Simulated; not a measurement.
# TiO2 (Anatase, I4_1/amd): phonons and vibrational spectra

Aim: the vibrations of TiO2 (Anatase, I4_1/amd), their spectra, and whether the structure is stable.

Method: DFT LDA, scalar-relativistic, plane waves, PAW; PAW set soft_1.

**Measured values to reproduce.**

For TiO2, anatase (single crystal, quoted from earlier work), “Preparation of hydrogen, fluorine and chlorine doped and co-doped titanium dioxide photocatalysts: a theoretical and experimental approach” (2021, pmc:7952686) quotes earlier work: lattice constant a (a = b, tetragonal cell) 3.782 Å [literature value quoted in the paper's theory part]; lattice constant c (c, tetragonal cell) 9.502 Å [literature value quoted in the paper's theory part].

For TiO2, anatase (commercial anatase powder, 20 nm crystallites), “Olive Leaves as Biotemplates for Enhanced Solar-Light Harvesting by a Titania-Based Solid” (2020, pmc:7353264) gives, by diffuse reflectance UV-Vis: band gap (optical gap from modified Kubelka-Munk plot, exponent 1/2 (indirect)) 3.22 eV [commercial anatase powder, 20 nm crystallites; Tauc-type extrapolated optical gap …].

For TiO2, anatase (natural fine-grained interstitial aggregate, Nb-bearing), “Challenges to rutile-based geoscientific tools: low-temperature polymorphic TiO2 transformations and corresponding reactive pathways” (2020, pmc:7198570) gives, by confocal Raman microscopy, 532 nm: Raman mode (B1g, Ti-O antisymmetric bending) 393 cm⁻¹ [natural fine-grained anatase aggregate in rock, with trace elements; band-fitted …]; Raman mode (A1g + B1g, unresolved band) 516 cm⁻¹ [unresolved A1g + B1g band, two modes in one value; natural fine-grained anatase aggregate …].

This is a report of a sequence of runs, with most program output left out.

**1. The starting structure**

Symmetry: I4_1/amd, No. 141, tetragonal system. The conventional cell has a = 3.784 Å, b = 3.784 Å, c = 9.515 Å, α = 90.00°, β = 90.00°, γ = 90.00°. Ti has 6 O at 1.93 to 1.98 Å nearest. Nearest to O lie 3 Ti at 1.93 to 1.98 Å. Farther neighbours and most contacts between anions are not listed.

As a file:

```cif
data_structure
_symmetry_space_group_name_H-M 'P 1'
_symmetry_Int_Tables_number 1
_cell_length_a 5.4582
_cell_length_b 5.4582
_cell_length_c 5.4582
_cell_angle_alpha 139.435
_cell_angle_beta 139.435
_cell_angle_gamma 58.713
_cell_volume 68.13
loop_
_atom_site_label
_atom_site_type_symbol
_atom_site_fract_x
_atom_site_fract_y
_atom_site_fract_z
_atom_site_occupancy
Ti1 Ti 0.00000 0.00000 0.00000 1
Ti2 Ti 0.75000 0.25000 0.50000 1
O3 O 0.20810 0.20810 0.00000 1
O4 O 0.95810 0.45810 0.50000 1
O5 O 0.54190 0.04190 0.50000 1
O6 O 0.79190 0.79190 0.00000 1
```

**2. Relaxation**

Harmonic phonons are second derivatives at a point where the forces vanish, and they are wanted at zero stress, so atoms and cell are relaxed first.

input.yaml reads:

```yaml
crystal:
  lattice:
    - [-1.8921, 1.8921, 4.7573]
    - [1.8921, -1.8921, 4.7573]
    - [1.8921, 1.8921, -4.7573]
  atoms:
    - { symbol: Ti, position: [0.0, 0.0, 0.0] }
    - { symbol: Ti, position: [0.75, 0.25, 0.5] }
    - { symbol: O, position: [0.2081, 0.2081, 0.0] }
    - { symbol: O, position: [0.9581, 0.4581, 0.5] }
    - { symbol: O, position: [0.5419, 0.0419, 0.5] }
    - { symbol: O, position: [0.7919, 0.7919, 0.0] }
kpoints:
  mp_grid: { grid: [10, 10, 10] }
hamiltonian:
  xc: lda
  pseudopotentials: { kind: paw, paw: { folder: soft_1 }, xc_functional: pbe }
scf:
  occupations: { method: gaussian, width: 0.02 }
output:
  forces: true
  stress: true
  eigenvalues: true
  write_density: true
  write_potential: true
  elf: true
  volumetric_format: npy
relax:
  adjacent_minimum: "off"
  f_tol: 0.005
  max_steps: 80
  cell: { stress_tol: 0.05 }
```

The run is started by

```sh
$ dft run input.yaml --threads 4 --pin off --max-ram 10240MiB --backend cpu --events-out ev --progress --plain --runs-dir out
```

Wall time 35 s (4 threads of Arm Neoverse V1, shared host); peak memory 0.5 GiB; 2.3 min of CPU time.

Relaxation path:

```csv
step,energy less that of the first step (eV),largest force component (eV/Å),pressure (GPa),volume (Å³)
1,0.0000,0.1215,-6.63,68.13
2,-0.0431,0.0201,-2.01,66.72
3,-0.0491,0.0089,0.11,66.13
4,-0.0491,0.0050,0.02,66.15
5,-0.0491,0.0075,-0.01,66.18
6,-0.0490,0.0003,0.00,66.19
7*,-0.0432,0.0008,-0.17,66.19
8,-0.0434,0.0000,0.00,66.15
9*,-0.0432,0.0000,0.00,66.15
```

Relaxation steps marked * repeat the geometry before them on a plane-wave basis chosen anew for their cell, so energy and pressure can jump there.

The run keeps the 16 symmetry operations that it works with, so distortions that break them were not tested.

```csv
"conventional cell, symmetrised",before,after,change
a (Å),3.784,3.740,-1.2 %
b (Å),3.784,3.740,-1.2 %
c (Å),9.515,9.458,-0.6 %
volume (Å³/atom),11.35,11.02,-2.9 %
```

The relaxed structure:

```cif
data_structure
_symmetry_space_group_name_H-M 'P 1'
_symmetry_Int_Tables_number 1
_cell_length_a 5.4184
_cell_length_b 5.4184
_cell_length_c 5.4184
_cell_angle_alpha 139.623
_cell_angle_beta 139.623
_cell_angle_gamma 58.426
_cell_volume 66.15
loop_
_atom_site_label
_atom_site_type_symbol
_atom_site_fract_x
_atom_site_fract_y
_atom_site_fract_z
_atom_site_occupancy
Ti1 Ti 0.00000 0.00000 0.00000 1
Ti2 Ti 0.75000 0.25000 0.50000 1
O3 O 0.20794 0.20794 0.00000 1
O4 O 0.95794 0.45794 0.50000 1
O5 O 0.54206 0.04206 0.50000 1
O6 O 0.79206 0.79206 0.00000 1
```

Numbers from this step:

| Property | Result |
| --- | --- |
| pressure | -0.004983 GPa |
| gap on the k-mesh | 2.106 eV |
| volume per atom | 11.02 Å³ |
| direct gap on mesh | 2.440 eV |

Valence density in the ac plane of the conventional cell at fractional y = 0.000, with atoms of Ti and O within 0.2 Å of it. It is the smooth field of the valence electrons, not physical close to the nuclei.

Ten even steps from '_' (0 e/Å³) to '@' (11 e/Å³), each cell a mean:
```
%%++::__..::++**==..__..--**
::..______::==++--..______..
____________......__________
::::____________________..::
**==..____..--==--..____::++
++--..__..==%%@@##--____::==
..________--**%%**::______..
____________..::..__________
____________________________
__________..::::::__________
__________::++**==..________
__________::==++--..________
____________....____________
____________________________
____________________________
____________________________
____________________________
::..____________________..::
**==..__________________::++
++--..__________________::==
....______________________..
____________________________
==--..__________________..--
@@##--____..::::..____..==%%
```
Columns run along a (3.7 Å), rows up along c (9.5 Å), edges of the conventional cell, whose origin can differ from the input's. Atoms in or near the plane, at fractional coordinates: Ti at (0.00, 0.00), Ti at (0.50, 0.75), O at (0.00, 0.21), O at (0.50, 0.96), O at (0.50, 0.54), O at (0.00, 0.79).

ELF in the ac plane of the conventional cell at fractional y = 0.000, with atoms of Ti and O within 0.2 Å of it. It is the smooth field of the valence electrons, not physical close to the nuclei.

Ten even steps from '0' (0.01) to '9' (0.80), each cell a mean:
```
88637975895378
65227987895135
44213788763134
99841234311589
58952578742797
79944887873698
99624898872389
65201466531135
10013455532101
00158999997300
00269975898510
00169987998400
00036999985200
00002456531000
00000011100000
32100000000022
87630000001468
99973000014899
58985100026997
78985100026998
88752000013688
43210123210124
87512578741268
79834999983488
```
Columns run along a (3.7 Å), rows up along c (9.5 Å), edges of the conventional cell, whose origin can differ from the input's. Atoms in or near the plane, at fractional coordinates: Ti at (0.00, 0.00), Ti at (0.50, 0.75), O at (0.00, 0.21), O at (0.50, 0.96), O at (0.50, 0.54), O at (0.00, 0.79).

Electrostatic potential energy in the ac plane of the conventional cell at fractional y = 0.000, with atoms of Ti and O within 0.2 Å of it. With pseudopotentials it is smooth inside the atoms' cores, unlike the true potential.

Ten even steps from '_' (-36 eV) to '@' (15 eV), each cell a mean:
```
____::++**::____..==**==..__
::--++####--..__..++##**==::
**##%%%%%%##++++**%%%%%%####
::==##%%%%**++++++##%%%%**--
__..==##++::..__..--****::__
__..++**--________..==**--..
**##%%##==..______::++%%%%**
@@@@@@%%**==::::--++##%%@@@@
@@@@@@@@%%####**##%%%%@@@@@@
@@@@@@@@@@**--::==##@@@@@@@@
@@@@@@@@%%::____..==%%@@@@@@
@@@@@@@@%%--..__..++@@@@@@@@
@@@@@@@@@@%%##**##@@@@@@@@@@
@@@@@@@@@@@@@@@@@@@@@@@@@@@@
@@@@@@@@@@@@@@@@@@@@@@@@@@@@
@@@@@@@@@@@@@@@@@@@@@@@@@@@@
@@@@@@@@@@@@@@@@@@@@@@@@@@@@
--==%%@@@@@@@@@@@@@@@@@@**==
__..==%%@@@@@@@@@@@@@@%%::__
__..++@@@@@@@@@@@@@@@@%%--..
++**%%@@@@@@@@@@@@@@@@@@##++
++++##%%@@@@@@@@@@@@%%%%**++
__..--**%%@@@@@@@@%%##++::..
____..==##**==--==##**--____
```
Columns run along a (3.7 Å; values clipped at the 3rd and 97th percentile), rows up along c (9.5 Å), edges of the conventional cell, whose origin can differ from the input's. Atoms in or near the plane, at fractional coordinates: Ti at (0.00, 0.00), Ti at (0.50, 0.75), O at (0.00, 0.21), O at (0.50, 0.96), O at (0.50, 0.54), O at (0.00, 0.79).

In this step the volume went from 11.35 to 11.02 Å³/atom.

**3. Relaxing to small forces for the phonons**

Phonons need a cell at rest on their own settings, so the relaxation is repeated with tight tolerances on forces and stress on the k mesh and occupations of the first response run.

input.yaml reads:

```yaml
crystal:
  lattice:
    - [-1.8699297847, 1.8699297847, 4.7292466454]
    - [1.8699297847, -1.8699297847, 4.7292466454]
    - [1.8699297847, 1.8699297847, -4.7292466454]
  atoms:
    - { symbol: Ti, position: [0.0, 0.0, 0.0] }
    - { symbol: Ti, position: [0.75, 0.25, 0.5] }
    - { symbol: O, position: [0.2079444793, 0.2079444793, 0.0] }
    - { symbol: O, position: [0.9579444793, 0.4579444793, 0.5] }
    - { symbol: O, position: [0.5420555207, 0.0420555207, 0.5] }
    - { symbol: O, position: [0.7920555207, 0.7920555207, 0.0] }
kpoints:
  mp_grid: { grid: [12, 12, 12] }
hamiltonian:
  xc: lda
  pseudopotentials: { kind: paw, paw: { folder: soft_1 }, xc_functional: pbe }
scf:
  occupations: { method: fixed }
output:
  forces: true
  stress: true
  eigenvalues: true
relax:
  adjacent_minimum: "off"
  f_tol: 0.001
  max_steps: 60
  cell: { stress_tol: 0.01 }
```

Elapsed: 11 s, on 4 threads; peak memory 0.54 GiB; 41 s of CPU time.

Little changed from the start: no atom moved by 0.005 Å and no cell edge by 0.1 %.

This step gave:

| Quantity | Value |
| --- | --- |
| pressure | -0.004821 GPa |
| gap on the k-mesh | 2.094 eV |

The largest force component left is 0.020 meV/Å and the pressure is -0.005 GPa, within the tolerances set. The cell now holds 11.02 Å³/atom.

**4. Linear response at the zone centre**

The zone centre is the only wavevector solved here; it holds the modes that light can see, as far as symmetry allows. The response to a homogeneous field gives the Born charges and the dielectric tensor, and its change with displacement the Raman tensors.

Changes to input.yaml since step 3:

```diff
@@ -20,9 +20,7 @@
 output:
-  forces: true
-  stress: true
   eigenvalues: true
-relax:
-  adjacent_minimum: "off"
-  f_tol: 0.001
-  max_steps: 60
-  cell: { stress_tol: 0.01 }
+phonons:
+  method: dfpt
+  dielectric: true
+  rigid_motions: translations
+  raman: true
```

The job ended after 20 min (4 threads; peak memory 6.7 GiB).

This step gave:

```
sum-rule residual before enforcement                    : 3.24e-5 eV/Å²
miss of the charge sum rule                             : 0.004941 e
estimated error of the dielectric tensor                : 0.01975
estimated error of the Born charges                     : 0.02190 e
point group                                             : 4/mmm
highest optical mode at the zone centre (no LO-TO term) : 638.2 cm⁻¹
lowest optical zone-centre mode                         : 150.1 cm⁻¹
mean high-frequency dielectric constant                 : 6.673
largest Born charge (third of the trace)                : 6.283 e
mean static dielectric constant                         : 44.34
top of the zone-centre spectrum with the field          : 865.1 cm⁻¹
```

Without the LO-TO term. Patterns of degenerate modes are one choice out of their space. The modes at Γ (shares of kinetic energy by element, %):

```csv
mode,frequency (cm⁻¹),symmetry,Ti %,O %
1,0.0,acoustic,60,40
2,0.0,acoustic,60,40
3,0.0,acoustic,60,40
4,150.1,Eg,95,5
5,150.1,Eg,95,5
6,164.2,Eg,4,96
7,164.2,Eg,4,96
8,240.4,Eu,36,64
9,240.4,Eu,36,64
10,348.2,A2u,40,60
11,384.1,B1g,100,0
12,442.4,Eu,4,96
13,442.4,Eu,4,96
14,503.2,B1g,0,100
15,528.2,A1g,0,100
16,551.5,B2u,0,100
17,638.2,Eg,1,99
18,638.2,Eg,1,99
```

Displacements in mode 5 (150.1 cm⁻¹), the largest set to 1:
```
Ti1  0.07  1.00  0.00
Ti2 -0.07 -1.00  0.00
O3   0.02 -0.09  0.00
O4   0.01 -0.37  0.00
O5  -0.02  0.09  0.00
O6  -0.01  0.37  0.00
```

Displacements in mode 6 (164.2 cm⁻¹), the largest set to 1:
```
Ti1  0.00 -0.12  0.00
Ti2  0.00  0.12  0.00
O3  -0.02  0.14  0.00
O4   0.00 -1.00  0.00
O5   0.02 -0.14  0.00
O6   0.00  1.00  0.00
```

Optical modes at the zone centre, without and with the macroscopic field of the longitudinal modes; each column is sorted by frequency, so a row need not hold one and the same mode. Modes with and without the field, by row:

```csv
rank among optical modes,no field (cm⁻¹),"q along (1, 0, 0) (cm⁻¹)","q along (0, 0, 1) (cm⁻¹)"
1,150.1,150.1,150.1
2,150.1,150.1,150.1
3,164.2,164.2,164.2
4,164.2,164.2,164.2
5,240.4,240.4,240.4
6,240.4,341,240.4
7,348.2,348.2,384.1
8,384.1,384.1,442.4
9,442.4,442.4,442.4
10,442.4,503.2,503.2
11,503.2,528.2,528.2
12,528.2,551.5,551.5
13,551.5,638.2,638.2
14,638.2,638.2,638.2
15,638.2,865.1,725.8
```

Born charge (rows field, columns displacement) (e), principal values of the symmetric part by kind of site:

```csv
atom,atoms with these values,low,middle,high,mean
Ti1,2,5.73,6.56,6.56,6.28
O3,4,-5.43,-2.86,-1.13,-3.14
```

In full for Ti1:

```
6.56 0.00 0.00
0.00 6.56 0.00
0.00 0.00 5.73
```

High-frequency dielectric tensor:

```
6.87 0.00 0.00
0.00 6.87 0.00
0.00 0.00 6.27
```

Static dielectric tensor (ions relaxed, fixed cell):

```
52.89  0.00  0.00
 0.00 52.89  0.00
 0.00  0.00 27.24
```

Transverse modes. Infrared lines, with heights relative to the strongest:

```csv
position (cm⁻¹),label,relative intensity
150,Eg,0.0
164,Eg,0.0
240,Eu,92
348,A2u,58
384,B1g,0.0
442,Eu,100
503,B1g,0.0
528,A1g,0.0
552,B2u,0.0
638,Eg,0.0
```

Activity x (w_L - w)^4 (n + 1)/w, 532 nm, 300 K; modes without the macroscopic field alone. Lines of the Raman spectrum (strongest = 100):

```csv
position (cm⁻¹),label,relative intensity
150,Eg,100
164,Eg,0.9
240,Eu,0.0
348,A2u,0.0
384,B1g,10
442,Eu,0.0
503,B1g,3.3
528,A1g,10
552,B2u,0.0
638,Eg,27
```

Before it was imposed, the acoustic sum rule was missed by 3.2e-5 eV/Å² and the charge sum rule by 0.0049 e. Small misses are needed for a sound result but don't prove that mesh and cutoff are converged. The lowest optical mode is real, 150 cm⁻¹.

**5. Isotope substitution, element O, natural mass 15.999 amu**

An isotope changes the mass and not the force constants, so no new electronic calculation is needed; the shifts show which modes move this element.

The same force constants with the mass of O changed from 15.999 to 17.999 u (phonopy, no LO-TO term). Both lists are sorted by frequency; levels can cross, so a row need not hold one and the same mode. Modes under 3 cm⁻¹ are left out. Isotope shifts, by row:

```csv
q,rank,natural mass (cm⁻¹),changed mass (cm⁻¹)
0 0 0,4,150.1,149.2
0 0 0,5,150.1,149.2
0 0 0,6,164.2,155.8
0 0 0,7,164.2,155.8
0 0 0,8,240.4,231.6
0 0 0,9,240.4,231.6
0 0 0,10,348.2,336.4
0 0 0,11,384.1,384.1
0 0 0,12,442.4,418.2
0 0 0,13,442.4,418.2
0 0 0,14,503.2,474.4
0 0 0,15,528.2,498
0 0 0,16,551.5,520
0 0 0,17,638.2,601.9
0 0 0,18,638.2,601.9
```

A mode of this element alone would shift by -5.72 %. The highest zone-centre frequency without the field goes from 638.2 to 601.9 cm⁻¹ (-5.7 %). The product of the frequency ratios over all optical modes at Γ is 0.531; the product rule, (m/m′)^(3k/2) (M′/M)^(3/2) with k = 4 such atoms and M the mass of the cell, gives 0.531.

**6. Another isotope, element Ti, natural mass 47.867 amu**

The same for Ti, from 47.87 to 49.94 u.

A mode of this element alone would shift by -2.10 %. The highest zone-centre frequency without the field goes from 638.2 to 638.1 cm⁻¹ (-0.0 %). The product of the frequency ratios over all optical modes at Γ is 0.915; the product rule, (m/m′)^(3k/2) (M′/M)^(3/2) with k = 2 such atoms and M the mass of the cell, gives 0.915.

**7. Outcome**

```yaml
space_group_after_relaxation_within_0p01_a: I4_1/amd
volume_per_atom: 11.0 Å³
gap_on_the_k_mesh: 2.09 eV
highest_optical_mode_at_the_zone_centre_no_lo_to_term: 638 cm⁻¹
top_of_the_zone_centre_spectrum_with_the_field: 865 cm⁻¹
lowest_optical_zone_centre_mode: 150 cm⁻¹
mean_high_frequency_dielectric_constant: 6.67
mean_static_dielectric_constant: 44.3
largest_born_charge_third_of_the_trace: 6.28 e
imaginary_modes_at_gamma_the_only_wavevector_solved: none
```

**Reading.** The structure is stable against zone-centre distortions, since no mode there is imaginary; other wavevectors were not solved, so zone-boundary instabilities are untested. Without the field, the optical modes at Γ span 150 to 638 cm⁻¹. No dispersion was computed. The highest mode in this list at Γ, 638.2 cm⁻¹, is mostly motion of O (99 % of the kinetic energy). With the macroscopic field of the longitudinal modes the top of the zone-centre spectrum lies at 865 cm⁻¹, against 638 cm⁻¹ without it. Lattice motion raises the mean dielectric constant from 6.673 to 44.34. The strongest infrared line is at 442 cm⁻¹. Averaged over orientations, the strongest Raman line at 532 nm and 300 K is at 150 cm⁻¹. The tensors are the static, non-resonant ones, while 532 nm light (2.33 eV) lies above the computed gap. The PAW files were made for PBE and serve the other functionals too. These are harmonic frequencies at zero temperature: anharmonic shifts, linewidths and thermal expansion are left out.

Calculation against experiment:

```
                                     quantity  measured  LDA, PAW; PAW set soft_1
                       lattice constant a (Å)     3.782            3.740 (-1.1 %)
                       lattice constant c (Å)     9.502            9.458 (-0.5 %)
            band gap (gap on the k-mesh) (eV)      3.22           2.09 (-1.13 eV)
 Raman mode, B1g, Ti-O antisymmetric … (cm⁻¹)       393              384 (-2.3 %)
Raman mode, A1g + B1g, unresolved band (cm⁻¹)       516              528 (+2.4 %)
```

Measured values from pmc:7952686 (2021), pmc:7353264 (2020) and pmc:7198570 (2020).

How well it matches: The lattice constant a is off by -1.1 %: fair agreement. The lattice constant c is off by -0.5 %: good agreement. The band gap is off by -1.13 eV. Local and semilocal functionals usually give gaps below the measured ones. The computed gap is read on a k-mesh, which can miss the band edges. An optical gap can lie under the band gap by the exciton's binding. Zero-point and thermal motion shift the measured gap. The Raman mode is off by -2.3 %: good agreement. The Raman mode is off by +2.4 %: good agreement. The grades are ours: good and fair within 0.7 and 1.5 % for the lattice constant a, 0.8 and 2 % for the lattice constant c and 3 and 7 % for the Raman mode. 2 further measured lines are left out: they lack a usable label, or no computed mode of their label or degeneracy could be paired (by label, or within 15 % without labels). Zero-point motion and thermal expansion are not in the computed lattice constants and Raman mode.

[Logs are printed without paths, hosts, clocks, repeated set-up lines and the standing remarks that a program may print on its own settings, such as how far it seeks lower states.]

[Hosts, paths, dates, database ids (printed as entryN), source tags and the programs' standing remarks are cut or masked in the printed files.]
